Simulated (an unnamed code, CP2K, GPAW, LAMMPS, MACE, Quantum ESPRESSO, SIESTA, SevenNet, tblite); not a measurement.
**Quantum ESPRESSO on glassy 52SiO2-24B2O3-12Na2O-12CaO (mol %) (84 atoms): settings against a plane-wave reference**

Aim: run glassy 52SiO2-24B2O3-12Na2O-12CaO (mol %) (84 atoms) in Quantum ESPRESSO and see how near its forces come to a plane-wave reference.

Calculated with Quantum ESPRESSO 7.5; the method is named at each step.

## (1) Set-up

The cell holds 84 atoms: 13 Si, 12 B, 6 Na, 3 Ca and 50 O. Cell: a = 9.907 Å, b = 9.907 Å, c = 9.907 Å, α = 90.0°, β = 90.0°, γ = 90.0°. 84 atoms (13 Si, 12 B, 6 Na, 3 Ca, 50 O) placed at random at 2.3 g/cm³, melted at 3000 K for 20 ps at fixed volume with the Buckingham and Coulomb pair potential of Guillot and Sator (Geochim. Cosmochim. Acta 71, 1249 (2007)) with the boron terms of Wang et al. (J. Non-Cryst. Solids 498, 294 (2018)). Quenched from 3000 K to 300 K at 50 K/ps and fixed volume, held 10 ps at zero pressure.

The yardstick, on the same geometry:

| Quantity | Value |
| --- | --- |
| method | Kohn-Sham DFT, PBE, PAW, plane waves (unnamed code); cutoff 420 eV, Γ point, fermi-dirac smearing of 0.05 eV; PAW set soft_2 |
| r.m.s. force component | 1.154 eV/Å |
| longest force | 5.225 eV/Å |
| pressure | 1.028 GPa |
| gap (highest filled to lowest empty level) | 3.286 eV |
| SCF cycles | 9 |
| time | 10 s on 4 threads of Arm Neoverse V2, shared host |
| CPU time | 39 s |

## (2) PBE, sssp-1.3.0-efficiency, 60/480 Ry

Method: Kohn-Sham DFT, PBE, SSSP efficiency 1.3.0 pseudopotentials, plane waves.

File pw.in:

```
&control
  calculation = 'scf'
  pseudo_dir = './pseudo'
  outdir = './tmp'
  disk_io = 'none'
  tprnfor = .true.
  tstress = .true.
/
&system
  ibrav = 0
  nat = 84
  ntyp = 5
  ecutwfc = 60
  ecutrho = 480
  nosym = .true.
  occupations = 'smearing'
  smearing = 'fd'
  degauss = 0.003675
/
&electrons
  conv_thr = 4.2e-07
  electron_maxstep = 100
  mixing_beta = 0.4
  mixing_mode = 'plain'
  diagonalization = 'david'
/
ATOMIC_SPECIES
Si 28.085 Si.upf
B 10.810 B.upf
Na 22.990 Na.upf
Ca 40.078 Ca.upf
O 15.999 O.upf
CELL_PARAMETERS angstrom
9.90728 0.00000 0.00000
0.00000 9.90728 0.00000
0.00000 0.00000 9.90728
ATOMIC_POSITIONS crystal
Si 0.91329 0.87729 0.51821
Si 0.28364 0.44892 0.04252
Si 0.76891 0.23315 0.78976
Si 0.75657 0.84944 0.99369
Si 0.96153 0.08840 0.30166
Si 0.07985 0.37522 0.41590
Si 0.26438 0.74086 0.70648
Si 0.50762 0.04598 0.76513
Si 0.55634 0.61140 0.42771
Si 0.09841 0.95956 0.03928
Si 0.47332 0.26262 0.17180
Si 0.76253 0.35579 0.08013
Si 0.82033 0.48194 0.59258
B 0.92469 0.99906 0.79628
B 0.32385 0.87648 0.96484
B 0.39878 0.27154 0.67206
B 0.44658 0.86705 0.55340
B 0.63386 0.58640 0.94594
B 0.03174 0.45467 0.15026
B 0.55430 0.02056 0.06585
B 0.35999 0.71004 0.15603
B 0.99883 0.70910 0.02712
B 0.37898 0.37256 0.44198
B 0.39136 0.52116 0.81322
B 0.98855 0.66030 0.74491
Na 0.17334 0.05206 0.59746
Na 0.12968 0.24504 0.87411
Na 0.09602 0.71436 0.28266
Na 0.22364 0.63931 0.43682
Na 0.82480 0.57636 0.26565
Na 0.27451 0.00288 0.30895
Ca 0.59630 0.88522 0.31065
Ca 0.63776 0.13385 0.47312
Ca 0.67527 0.74001 0.67892
O 0.34435 0.77851 0.27401
O 0.68113 0.53276 0.51128
O 0.37672 0.13781 0.71420
O 0.91708 0.72459 0.45153
O 0.39001 0.30809 0.30752
O 0.44616 0.28602 0.54026
O 0.96044 0.91389 0.67589
O 0.51904 0.74997 0.50895
O 0.40130 0.78763 0.04133
O 0.72486 0.49871 0.00599
O 0.87745 0.78092 0.08057
O 0.26786 0.52506 0.89477
O 0.11027 0.67996 0.67943
O 0.62847 0.32308 0.16727
O 0.50788 0.02778 0.93218
O 0.37881 0.62417 0.70798
O 0.40306 0.38061 0.75954
O 0.89617 0.14026 0.75649
O 0.43100 0.50768 0.43501
O 0.95074 0.41953 0.50606
O 0.31895 0.57565 0.14361
O 0.51011 0.89980 0.69336
[... 24 atom lines left out ...]
O 0.63788 0.14251 0.74242
O 0.04746 0.21678 0.37056
O 0.59362 0.64357 0.27115
O 0.01084 0.57991 0.08135
K_POINTS gamma
```

The run is started by

```bash
OMP_NUM_THREADS=1 mpirun -np 4 pw.x -in pw.in > output.txt
```

The log of the run:

```text
Program PWSCF
     gamma-point specific algorithms are used
     one sub-group per band group will be used
     scalapack distributed-memory algorithm (size of sub-group:  2*  2 procs)
     Parallelization info
     sticks:   dense  smooth     PW     G-vecs:    dense   smooth      PW
     Min        3347    1675    416               291273   102988   12870
     Max        3350    1678    418               291274   102994   12872
     Sum       13397    6705   1669              1165095   411965   51483
     bravais-lattice index     =            0
     lattice parameter (alat)  =      18.7220  a.u.
     unit-cell volume          =    6562.3579 (a.u.)^3
     number of atoms/cell      =           84
     number of atomic types    =            5
     number of electrons       =       472.00
     number of Kohn-Sham states=          283
     kinetic-energy cutoff     =      60.0000  Ry
     charge density cutoff     =     480.0000  Ry
     scf convergence threshold =      4.2E-07
     mixing beta               =       0.4000
     number of iterations used =            8  plain     mixing
     Exchange-correlation= SLA  PW   PBX  PBC
                           (   1   4   3   4   0   0   0)
     crystal axes: (cart. coord. in units of alat)
               a(1) = (   1.000000   0.000000   0.000000 )
               a(2) = (   0.000000   1.000000   0.000000 )
               a(3) = (   0.000000   0.000000   1.000000 )
     reciprocal axes: (cart. coord. in units 2 pi/alat)
               b(1) = (  1.000000  0.000000  0.000000 )
               b(2) = (  0.000000  1.000000  0.000000 )
               b(3) = (  0.000000  0.000000  1.000000 )
     PseudoPot. # 1 for Si:
     Pseudo is Ultrasoft + core correction, Zval =  4.0
     PseudoPot. # 2 for B :
     Pseudo is Ultrasoft + core correction, Zval =  3.0
     PseudoPot. # 3 for Na:
     Pseudo is Ultrasoft, Zval =  9.0
     PseudoPot. # 4 for Ca:
     Pseudo is Ultrasoft + core correction, Zval = 10.0
     PseudoPot. # 5 for O :
     Pseudo is Projector augmented-wave + core cor, Zval =  6.0
     atomic species   valence    mass     pseudopotential
     Si                4.00    28.08500     Si( 1.00)
     B                 3.00    10.81000     B ( 1.00)
     Na                9.00    22.99000     Na( 1.00)
     Ca               10.00    40.07800     Ca( 1.00)
     O                 6.00    15.99900     O ( 1.00)
     No symmetry found
   Cartesian axes
     number of k points=     1  Fermi-Dirac smearing, width (Ry)=  0.0037
                       cart. coord. in units 2pi/alat
        k(    1) = (   0.0000000   0.0000000   0.0000000), wk =   2.0000000
     Dense  grid:   582548 G-vectors     FFT dimensions: ( 135, 135, 135)
     Smooth grid:   205983 G-vectors     FFT dimensions: (  96,  96,  96)
     Initial potential from superposition of free atoms
     starting charge     471.9352, renormalised to     472.0000
     Starting wfcs are  360 randomized atomic wfcs
     Self-consistent Calculation
     iteration #  1     ecut=    60.00 Ry     beta= 0.40
     total energy              =   -3108.90307915 Ry
     estimated scf accuracy    <      18.17620984 Ry
     iteration #  2     ecut=    60.00 Ry     beta= 0.40
     total energy              =   -3113.03124015 Ry
     estimated scf accuracy    <       0.76145491 Ry
     iteration #  3     ecut=    60.00 Ry     beta= 0.40
     total energy              =   -3113.08284258 Ry
     estimated scf accuracy    <       0.30158547 Ry
     iteration #  4     ecut=    60.00 Ry     beta= 0.40
     total energy              =   -3113.10679642 Ry
     estimated scf accuracy    <       0.05486640 Ry
     iteration #  5     ecut=    60.00 Ry     beta= 0.40
     total energy              =   -3113.10872863 Ry
     estimated scf accuracy    <       0.01702012 Ry
     iteration #  6     ecut=    60.00 Ry     beta= 0.40
     total energy              =   -3113.10845241 Ry
     estimated scf accuracy    <       0.00297113 Ry
     iteration #  7     ecut=    60.00 Ry     beta= 0.40
     total energy              =   -3113.10972816 Ry
     estimated scf accuracy    <       0.00077170 Ry
     iteration #  8     ecut=    60.00 Ry     beta= 0.40
     total energy              =   -3113.10978124 Ry
     estimated scf accuracy    <       0.00008495 Ry
     iteration #  9     ecut=    60.00 Ry     beta= 0.40
     total energy              =   -3113.10981475 Ry
     estimated scf accuracy    <       0.00000484 Ry
     iteration # 10     ecut=    60.00 Ry     beta= 0.40
     End of self-consistent calculation
          k = 0.0000 0.0000 0.0000 ( 25742 PWs)   bands (ev):
   -46.8815 -46.7795 -46.3655 -46.3257 -45.9707 -45.3471 -34.9321 -34.7807
   -34.4638 -18.8505 -18.7967 -18.7540 -18.7126 -18.6980 -18.6789 -18.6639
   -18.3327 -18.2811 -18.2482 -18.2193 -18.1612 -17.8965 -17.8163 -17.7299
   -17.3096 -17.2972 -17.2739 -17.2604 -16.7784 -16.6791 -16.5241 -16.3710
   -16.2464 -16.0738 -16.0223 -15.9558 -15.9103 -15.8642 -15.7958 -15.6957
   -15.6517 -15.5491 -15.4974 -15.4471 -15.3956 -15.3589 -15.3049 -15.2300
   -15.1560 -15.1163 -15.0560 -14.9681 -14.8717 -14.8633 -14.8159 -14.6994
   -14.6602 -14.4336 -14.4089 -14.3666 -14.2197 -14.1745 -14.1422 -14.0529
   -14.0004 -13.9360 -13.7835 -13.7534 -13.6227 -13.5761 -13.4991 -13.4431
   -13.3586 -13.3211 -13.2894 -13.2329 -13.1217 -12.9847 -12.8429 -12.6686
   -12.3456 -12.0657 -12.0335 -11.8054 -11.7389 -11.0495  -6.3218  -6.1186
    -5.5901  -5.2840  -5.1258  -4.9829  -4.8895  -4.6854  -4.5300  -4.2701
[...]
9.4951   9.6812   9.7684   9.9105  10.0181  10.1479  10.2197  10.3476
    10.3821  10.5343  10.5569  10.5825  10.7026  10.7167  10.8216  10.8705
    10.9726  11.0450  11.1806  11.2041  11.2896  11.3055  11.3578  11.4720
    11.5081  11.5627  11.7540  11.8211  11.9318  11.9834  12.0355  12.0974
    12.1675  12.2644  12.3395  12.4337  12.4845  12.5251  12.6114  12.6473
    12.6936  12.7673  12.8038
     the Fermi energy is     6.6664 ev
!    total energy              =   -3113.10981686 Ry
     estimated scf accuracy    <       0.00000041 Ry
     smearing contrib. (-TS)   =      -0.00000000 Ry
     internal energy E=F+TS    =   -3113.10981686 Ry
     The total energy is F=E-TS. E is the sum of the following terms:
     one-electron contribution =   -1391.68044428 Ry
     hartree contribution      =     941.03346071 Ry
     xc contribution           =    -617.81107530 Ry
     ewald contribution        =   -1569.70638372 Ry
     one-center paw contrib.   =    -474.94537428 Ry
     convergence has been achieved in  10 iterations
     Forces acting on atoms (cartesian axes, Ry/au):
     atom    1 type  1   force =    -0.03151770   -0.08062693    0.00577161
     atom    2 type  1   force =    -0.06792016    0.11406896    0.00038030
     atom    3 type  1   force =     0.00154460   -0.08928290    0.07691623
     atom    4 type  1   force =     0.13081709   -0.08604997   -0.11146538
     atom    5 type  1   force =    -0.09413581    0.05438835    0.07127650
     atom    6 type  1   force =     0.00864399   -0.06063157   -0.06572330
     atom    7 type  1   force =    -0.00316543   -0.03995651    0.07892580
     atom    8 type  1   force =    -0.00399767   -0.00157795    0.06552241
     atom    9 type  1   force =    -0.05583340   -0.05169173   -0.10763349
     atom   10 type  1   force =    -0.00760838    0.01473396   -0.05728857
     atom   11 type  1   force =    -0.00394067    0.11472611    0.04820394
     atom   12 type  1   force =    -0.00712969    0.02733165   -0.05709775
[...]
atom   80 type  5   force =     0.10529113    0.03452462   -0.04837902
     atom   81 type  5   force =    -0.01248792    0.01842641   -0.04540038
     atom   82 type  5   force =     0.02370882    0.00476026    0.00011845
     atom   83 type  5   force =     0.04546509    0.02896957    0.06011692
     atom   84 type  5   force =    -0.00285623   -0.02154606    0.05765053
     Total force =     0.714413     Total SCF correction =     0.000910
     Computing stress (Cartesian axis) and pressure
          total   stress  (Ry/bohr**3)                   (kbar)     P=        9.52
   0.00001475  -0.00006062  -0.00006516            2.17       -8.92       -9.59
  -0.00006062   0.00007570  -0.00011338           -8.92       11.14      -16.68
  -0.00006516  -0.00011338   0.00010375           -9.59      -16.68       15.26
     Message from routine punch:
     Nothing written, as per user request (disk_io='none')
```

Banners, paths, timers and routine set-up lines are dropped from the logs unmarked, and long logs keep their key lines alone; longer cuts are marked.

Numbers from this run, and their distance from the reference:

```
r.m.s. force component                           : 1.157 eV/Å
r.m.s. difference of force components            : 31.99 meV/Å
longest difference of force vectors              : 115.4 meV/Å
force difference over r.m.s. force               : 2.773 %
slope of forces against the reference's          : 1.003
correlation of force components                  : 0.9996
gap (highest filled to lowest empty level) : 3.291 eV
gap difference                                   : 0.0049 eV
pressure                                         : 0.9523 GPa
pressure difference                              : -0.0757 GPa
```

Length of the force difference by element (eV/Å):

```
element  atoms    mean    most
      B     12   0.018   0.049
     Ca      3  0.0065  0.0074
     Na      6   0.018   0.030
      O     50   0.062    0.12
     Si     13   0.034   0.075
```

Levels nearest the highest filled one (eV from it): -0.92, -0.83, -0.74, -0.66, -0.62, -0.60, -0.49, -0.35, -0.35, -0.24, -0.14, 0.00, 3.29, 4.29, 4.36, 4.64, 4.72, 4.90, 4.99, 5.13, 5.24, 5.37, 5.44, 5.57.

Local excerpt of 10 atoms (numbers count through the whole input) about O35, which has 5 bonded neighbours where the commonest count for O is 3; x, y, z are measured from there.

```
atom      x      y      z  distance (Å)  bonds     Fx     Fy  Fz (eV/Å)
 O35   0.00   0.00   0.00          0.00      5  -0.51  -0.06       0.02
 B21   0.15  -0.68  -1.17          1.36      3  -0.62   0.57       0.14
Na31  -0.69   2.22   0.35          2.35      5   0.43  -0.11      -0.21
 O43   0.56   0.09  -2.31          2.37      2   0.33   0.03      -0.60
 O55  -0.25  -2.01  -1.29          2.40      2   0.43   0.18       0.53
Na29  -1.20  -1.38   1.61          2.44      6   1.34  -0.72       0.95
Na28  -2.46  -0.64   0.09          2.54      5  -1.03   0.68      -1.20
Ca32   2.50   1.06   0.36          2.73      7   0.26  -1.65       0.47
 O83   2.47  -1.34  -0.03          2.81      3   1.17   0.74       1.55
 O42   1.73  -0.28   2.33          2.91      4   1.62  -0.92      -0.42
```

Forces lie 2.8 % from the reference's.

(Part 1 of 2 ends here.)

[Also dropped from logs without a mark: logging warnings of Python, and SIESTA's first energy breakdown and zero terms.]

[Logs are printed without paths, hosts, clocks, repeated set-up lines and the standing remarks that a program may print on its own settings, such as how far it seeks lower states.]

[Hosts, paths, dates, database ids (printed as entryN), source tags and the programs' standing remarks are cut or masked in the printed files.]
